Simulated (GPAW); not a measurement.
# Cost against accuracy in the optics of BeS

Aim: to see which settings the spectrum of BeS depends on, and what each costs. The cell comes from an older database entry, whose edges can differ from later determinations, mostly by under a per cent.

Method: DFT, LDA, plane-wave PAW (GPAW data sets), scalar-relativistic, RPA, optical limit, in GPAW 26.7.0.

The database entry behind the starting cell differs from later determinations by our own check (0.1 to 0.3 % short, probably kX units), so it need not match the best structure at ambient conditions.

## 1. The structure

The structure is cubic, space group F-43m (No. 216). Conventional cell: a = 4.850 Å, b = 4.850 Å, c = 4.850 Å, α = 90.00°, β = 90.00°, γ = 90.00°. S has 4 Be at 2.10 Å nearest. Nearest to Be lie 4 S at 2.10 Å. Farther neighbours and most contacts between anions are not listed.

Coordinates:

```
S Be
1.0
     0.00000    2.42500    2.42500
     2.42500    0.00000    2.42500
     2.42500    2.42500    0.00000
S Be
1 1
Direct
  0.75000 0.75000 0.75000
  0.00000 0.00000 0.00000
```

## 2. Ground state

The self-consistent density comes first; it also tells whether there is a gap, which decides the occupations and the need for a Drude term.

This step: DFT, LDA, plane-wave PAW (GPAW data sets), scalar-relativistic, ground state (GPAW 26.7.0).

The input, gs.py:

```python
from ase import Atoms
from ase.dft.bandgap import bandgap
from gpaw import GPAW, PW, FermiDirac

atoms = Atoms(['S', 'Be'],
              cell=[[0.000000000000, 2.425000000000, 2.425000000000],
                    [2.425000000000, 0.000000000000, 2.425000000000],
                    [2.425000000000, 2.425000000000, 0.000000000000]],
              scaled_positions=[[0.750000000000, 0.750000000000, 0.750000000000],
                                [0.000000000000, 0.000000000000, 0.000000000000]],
              pbc=[True, True, True])
atoms.calc = GPAW(mode=PW(400), xc='LDA', kpts={'size': (8, 8, 8), 'gamma': True},
                  occupations=FermiDirac(0.05), maxiter=150, txt='gs.txt')
print('energy (eV)', atoms.get_potential_energy())
print('Fermi level (eV)', atoms.calc.get_fermi_level())
print('valence electrons', atoms.calc.get_number_of_electrons())
print('gap (eV)', bandgap(atoms.calc, output=None)[0])
print('direct gap (eV)', bandgap(atoms.calc, direct=True, output=None)[0])
atoms.calc.write('gs.gpw')
```

Command:

```
> OMP_NUM_THREADS=1 python gs.py
```

Numbers of over 12 decimals in the logs are rounded to 6 here.

The program printed:

```text
__  _  _
 | _ |_)|_||  |
 |__||  | ||/\| - 26.7.0

Versions:
  Python: 3.12.14
  ASE:    3.29.0
  Numpy:  2.5.5
  Scipy:  1.18.1
  Libxc:  7.0.0

Input parameters:
  mode=PW(ecut=400.0),
  kpts=MonkhorstPack(size=(8, 8, 8), gamma=True),
  maxiter=150,
  occupations=Occupations(name='fermi-dirac', width=0.05, fixmagmom=False),
  xc=XC(name='LDA')

Diagonalizing LCAO Hamiltonian
Converting LCAO to pw mode

[...]
|          6 |        10.023 |     0.000 |
|          7 |        10.164 |     0.000 |

Gap: 2.898 eV
Transition (v -> c):
  (s=0, k=0, n=3, [0.00, 0.00, 0.00]) -> (s=0, k=24, n=4, [0.50, 0.50, 0.00])
Direct/indirect transitions are different
Direct gap: 5.508 eV
Transition at: (s=0, k=0, n=3, [0.00, 0.00, 0.00])

--- standard output ---
energy (eV) -11.092422
Fermi level (eV) 6.336315
valence electrons 8.0
gap (eV) 2.898080
direct gap (eV) 5.508472
[key lines of the parts left out:]
Converged in 8 steps
Free energy:     -11.092422
dipole moment: (-1.668570, -1.668570, -1.668570)  # |e|*Ang
```

Run time: 3 s. Hardware: 1 thread of Arm Neoverse V1, shared host; peak memory 0.12 GiB.

Read-outs, printed or worked out from the files:

```
energy                 : -11.09 eV
Fermi energy           : 6.336 eV
gap on the k-mesh      : 2.898 eV
direct gap on the mesh : 5.508 eV
electrons              : 8
```

There is a gap, 2.90 eV on this mesh (points off the mesh can give less), so no carriers' term is needed.

## 3. Bands for the response

The response needs many more empty bands than the density does.

This step: DFT, LDA, plane-wave PAW (GPAW data sets), scalar-relativistic, bands at fixed density (GPAW 26.7.0).

The input, nscf.py:

```python
from ase.dft.bandgap import bandgap
from gpaw import GPAW, FermiDirac

calc = GPAW('gs.gpw').fixed_density(kpts={'size': (14, 14, 14), 'gamma': True}, nbands=27, convergence={'bands': 21},
                                    occupations=FermiDirac(0.001), txt='nscf.txt')
print('gap (eV)', bandgap(calc, output=None)[0])
print('direct gap (eV)', bandgap(calc, direct=True, output=None)[0])
print('top band over the Fermi level (eV)', min(calc.get_eigenvalues(kpt=k)[20] for k in range(len(calc.get_ibz_k_points()))) - calc.get_fermi_level())
calc.write('full.gpw', mode='all')
```

Command:

```
> OMP_NUM_THREADS=1 python nscf.py
```

The program printed:

```text
Diagonalizing LCAO Hamiltonian
Converting LCAO to pw mode
convergence criteria:
- Maximum integral of absolute [eigenst]ate change: 4e-08 eV^2 / valence electron
maximum number of iterations: 150

SCF iterations
|iter     |      energy | eigst |  dens |
|iter:   1||             | +3.16 |       |
|iter:   2||             | +1.46 |       |
|iter:   3||             | -0.83 |       |
|iter:   4||             | -2.45 |       |
|iter:   5||             | -4.25 |       |
|iter:   6||             | -5.72 |       |
|iter:   7||             | -7.16 |       |
|iter:   8||             | -8.01c|       |
SCF steps: 8
  __  _  _
 | _ |_)|_||  |
 |__||  | ||/\| - 26.7.0

Versions:
  Python: 3.12.14
  ASE:    3.29.0
  Numpy:  2.5.5
  Scipy:  1.18.1
  Libxc:  7.0.0

Input parameters:
  mode=PW(ecut=400.0),
  convergence={'bands': 21},
  gpts=array([16, 16, 16]),
  kpts=MonkhorstPack(size=(14, 14, 14), gamma=True),
  maxiter=150,
  nbands=27,
  occupations=Occupations(name='fermi-dirac', width=0.001, fixmagmom=False),
  parallel={},
  xc=XC(name='LDA')

--- standard output ---
gap (eV) 2.898080
direct gap (eV) 5.491570
top band over the Fermi level (eV) 27.283283
```

Elapsed: 19 s, on 1 thread; peak memory 0.16 GiB.

Read-outs, printed or worked out from the files:

* direct gap on the mesh: 5.492 eV

## 4. Dielectric function, RPA

Local fields let the induced charge screen the field inside the cell, which as a rule lowers ε, most along directions where the density is uneven.

This step: DFT, LDA, plane-wave PAW (GPAW data sets), scalar-relativistic, RPA, optical limit (GPAW 26.7.0).

The input, df.py:

```python
from gpaw.response.df import DielectricFunction

df = DielectricFunction('full.gpw', frequencies={'type': 'nonlinear', 'domega0': 0.03, 'omega2': 8},
                        ecut=50,
                        eta=0.1,
                        nbands=21,
                        txt='df.txt')
for direction in ['x']:
    df.get_dielectric_function(xc='RPA', direction=direction, filename=f'df_{direction}.csv')
```

Command:

```
> OMP_NUM_THREADS=1 python df.py
```

The program printed:

```text
Using integrator: PointIntegrator
NonLinearFrequencyDescriptor(from 0.000 to 49.084 eV, 463 points)
Nonperiodic BCs:  [False False False]
Using integrator: PointIntegrator
NonLinearFrequencyDescriptor(from 0.000 to 49.084 eV, 463 points)
Nonperiodic BCs:  [False False False]

Calculating chi0 body with:
    Ground state adapter containing:
    Number of spins: 1
    Number of kpoints: 2744
    Number of irreducible kpoints: 104
    Number of completely occupied states: 4
    Number of partially occupied states: 4

    Linear response parametrization:
    q_c: [0.0, 0.0, 0.0]
[...]
Calculating chi0 optical extensions with:
    Ground state adapter containing:
    Number of spins: 1
    Number of kpoints: 2744
    Number of irreducible kpoints: 104
    Number of completely occupied states: 4
    Number of partially occupied states: 4

    Linear response parametrization:
    Number of frequency points: 463
    Planewave cutoff: 50.0
    Number of bands: 21
    Number of planewaves: 15
    Broadening (eta): 0.1
Integrating chi0 head and wings.

Symmetries of q_c:
    Direct symmetries (Uq -> q): 24
    Indirect symmetries (TUq -> q): 24
In total 48 allowed symmetries.

104 groups of equivalent kpoints. 96.209913% reduction.

Integral kind: spectral function wings
```

The job ended after 3.6 s (1 thread; peak memory 0.17 GiB).

Read-outs, printed or worked out from the files:

| Quantity | Value |
| --- | --- |
| electronic dielectric constant ε∞, mean over x, y and z (by symmetry where fewer were run) | 5.118 |
| main peak of Im epsilon, first axis | 6.818 eV |
| centre of weight of the strongest loss peak in the window | 21.20 eV |

Values under the direct gap are tails of Lorentzian lines. The Im ε, E ∥ x by photon energy; read off at these points:

| photon energy (eV) | Im ε, E ∥ x |
| --- | --- |
| 0.0 | 0 |
| 1.0 | 0.0153 |
| 2.0 | 0.0350 |
| 3.0 | 0.0676 |
| 4.0 | 0.141 |
| 5.0 | 0.459 |
| 6.0 | 7.89 |
| 6.8 | 15.8 |
| 7.0 | 13.6 |
| 8.0 | 8.49 |
| 9.0 | 6.77 |
| 10.0 | 2.77 |
| 11.0 | 3.02 |
| 12.0 | 1.76 |
| 13.0 | 1.82 |
| 14.0 | 1.15 |
| 15.0 | 0.949 |
| 16.0 | 0.717 |
| 17.0 | 0.640 |
| 18.0 | 0.562 |
| 19.0 | 0.403 |
| 20.0 | 0.598 |
| 21.0 | 0.423 |
| 22.0 | 0.272 |
| 23.0 | 0.225 |
| 24.0 | 0.182 |

The Im ε, E ∥ x has its highest peak at 6.82 eV. 

## 5. Local-field cutoff, 20 eV

The size of the dielectric matrix is changed.

df.py, as its differences from that of step 4:

```diff
@@ -3,3 +3,3 @@
 df = DielectricFunction('full.gpw', frequencies={'type': 'nonlinear', 'domega0': 0.03, 'omega2': 8},
-                        ecut=50,
+                        ecut=20,
                         eta=0.1,
```

Command:

```
> OMP_NUM_THREADS=1 python df.py
```

The program printed:

```text
Using integrator: PointIntegrator
NonLinearFrequencyDescriptor(from 0.000 to 49.084 eV, 463 points)
Nonperiodic BCs:  [False False False]
Using integrator: PointIntegrator
NonLinearFrequencyDescriptor(from 0.000 to 49.084 eV, 463 points)
Nonperiodic BCs:  [False False False]

Calculating chi0 body with:
    Ground state adapter containing:
    Number of spins: 1
    Number of kpoints: 2744
    Number of irreducible kpoints: 104
    Number of completely occupied states: 4
    Number of partially occupied states: 4

    Linear response parametrization:
    q_c: [0.0, 0.0, 0.0]
[...]
Calculating chi0 optical extensions with:
    Ground state adapter containing:
    Number of spins: 1
    Number of kpoints: 2744
    Number of irreducible kpoints: 104
    Number of completely occupied states: 4
    Number of partially occupied states: 4

    Linear response parametrization:
    Number of frequency points: 463
    Planewave cutoff: 20.0
    Number of bands: 21
    Number of planewaves: 9
    Broadening (eta): 0.1
Integrating chi0 head and wings.

Symmetries of q_c:
    Direct symmetries (Uq -> q): 24
    Indirect symmetries (TUq -> q): 24
In total 48 allowed symmetries.

104 groups of equivalent kpoints. 96.209913% reduction.

Integral kind: spectral function wings
```

The job ended after 3.6 s (1 thread; peak memory 0.17 GiB).

This step gave:

| Item | Value |
| --- | --- |
| electronic dielectric constant ε∞, mean over x, y and z (by symmetry where fewer were run) | 5.217 |
| main peak of Im epsilon, first axis | 6.812 eV |
| centre of weight of the strongest loss peak in the window | 21.55 eV |

The local-field cutoff is low, so local fields may not be converged.

The runs together. The Im ε by photon energy; read off at these points:

| photon energy (eV) | base run | local-field cutoff, 20 eV |
| --- | --- | --- |
| 0.0 | 0 | 0 |
| 1.0 | 0.0153 | 0.0158 |
| 2.0 | 0.0350 | 0.0360 |
| 3.0 | 0.0676 | 0.0695 |
| 4.0 | 0.141 | 0.144 |
| 5.0 | 0.459 | 0.469 |
| 6.0 | 7.89 | 7.96 |
| 6.8 | 15.8 | 16.4 |
| 7.0 | 13.6 | 14.1 |
| 8.0 | 8.49 | 8.89 |
| 9.0 | 6.77 | 7.05 |
| 10.0 | 2.77 | 2.83 |
| 11.0 | 3.02 | 2.94 |
| 12.0 | 1.76 | 1.74 |
| 13.0 | 1.82 | 1.78 |
| 14.0 | 1.15 | 1.12 |
| 15.0 | 0.949 | 0.935 |
| 16.0 | 0.717 | 0.697 |
| 17.0 | 0.640 | 0.629 |
| 18.0 | 0.562 | 0.549 |
| 19.0 | 0.403 | 0.398 |
| 20.0 | 0.598 | 0.604 |
| 21.0 | 0.423 | 0.436 |
| 22.0 | 0.272 | 0.257 |
| 23.0 | 0.225 | 0.199 |
| 24.0 | 0.182 | 0.158 |

ε∞ goes from 5.12 to 5.22, the main peak hardly moves (6.818 to 6.812 eV) and the centre of weight of the strongest loss peak goes from 21.2 to 21.5 eV, at about the same cost with the bands' step included (this step alone took 3.6 s, against 3.6 s).

## 6. One more variant

In this try the input is made faulty on purpose, to show what that does.

This step: DFT, LDA, plane-wave PAW (GPAW data sets), scalar-relativistic, linear-response TDDFT with the alda2 kernel, optical limit (GPAW 26.7.0).

The input, df.py:

```python
from gpaw.response.df import DielectricFunction

df = DielectricFunction('full.gpw', frequencies={'type': 'nonlinear', 'domega0': 0.03, 'omega2': 8},
                        ecut=50,
                        eta=0.1,
                        nbands=21,
                        txt='df.txt')
for direction in ['x']:
    df.get_dielectric_function(xc='ALDA2', direction=direction, filename=f'df_{direction}.csv')
```

Command:

```
> OMP_NUM_THREADS=1 python df.py
```

The program printed:

```text
Using integrator: PointIntegrator
NonLinearFrequencyDescriptor(from 0.000 to 49.084 eV, 463 points)
Nonperiodic BCs:  [False False False]
Using integrator: PointIntegrator
NonLinearFrequencyDescriptor(from 0.000 to 49.084 eV, 463 points)
Nonperiodic BCs:  [False False False]

Calculating chi0 body with:
    Ground state adapter containing:
    Number of spins: 1
    Number of kpoints: 2744
    Number of irreducible kpoints: 104
    Number of completely occupied states: 4
    Number of partially occupied states: 4

    Linear response parametrization:
    q_c: [0.0, 0.0, 0.0]
    Number of frequency points: 463
    Planewave cutoff: 50.0
    Number of bands: 21
    Number of planewaves: 15
    Broadening (eta): 0.1

Integrating chi0 body.

Symmetries of q_c:
    Direct symmetries (Uq -> q): 24
    Indirect symmetries (TUq -> q): 24
In total 48 allowed symmetries.

104 groups of equivalent kpoints. 96.209913% reduction.

Integral kind: spectral function

Calculating chi0 optical extensions with:
    Ground state adapter containing:
    Number of spins: 1
    Number of kpoints: 2744
    Number of irreducible kpoints: 104
    Number of completely occupied states: 4
    Number of partially occupied states: 4

    Linear response parametrization:
    Number of frequency points: 463
    Planewave cutoff: 50.0
    Number of bands: 21
    Number of planewaves: 15
    Broadening (eta): 0.1
Integrating chi0 head and wings.

Symmetries of q_c:
    Direct symmetries (Uq -> q): 24
    Indirect symmetries (TUq -> q): 24
In total 48 allowed symmetries.

104 groups of equivalent kpoints. 96.209913% reduction.

Integral kind: spectral function wings

--- standard output ---
[traceback left out]
AssertionError
```

Wall time 3.6 s (1 thread); peak memory 0.17 GiB.

The run ended with an error.

The fault put into the input: a kernel that the program lacks.

The cure is a kernel that the program knows, such as RPA or ALDA.

[end of part 1 of 2]

[Machine, clock and banner lines and Python warnings are left out of the logs.]

[Logs are printed without paths, hosts, clocks, repeated set-up lines and the standing remarks that a program may print on its own settings, such as how far it seeks lower states.]

[Hosts, paths, dates, database ids (printed as entryN), source tags and the programs' standing remarks are cut or masked in the printed files.]
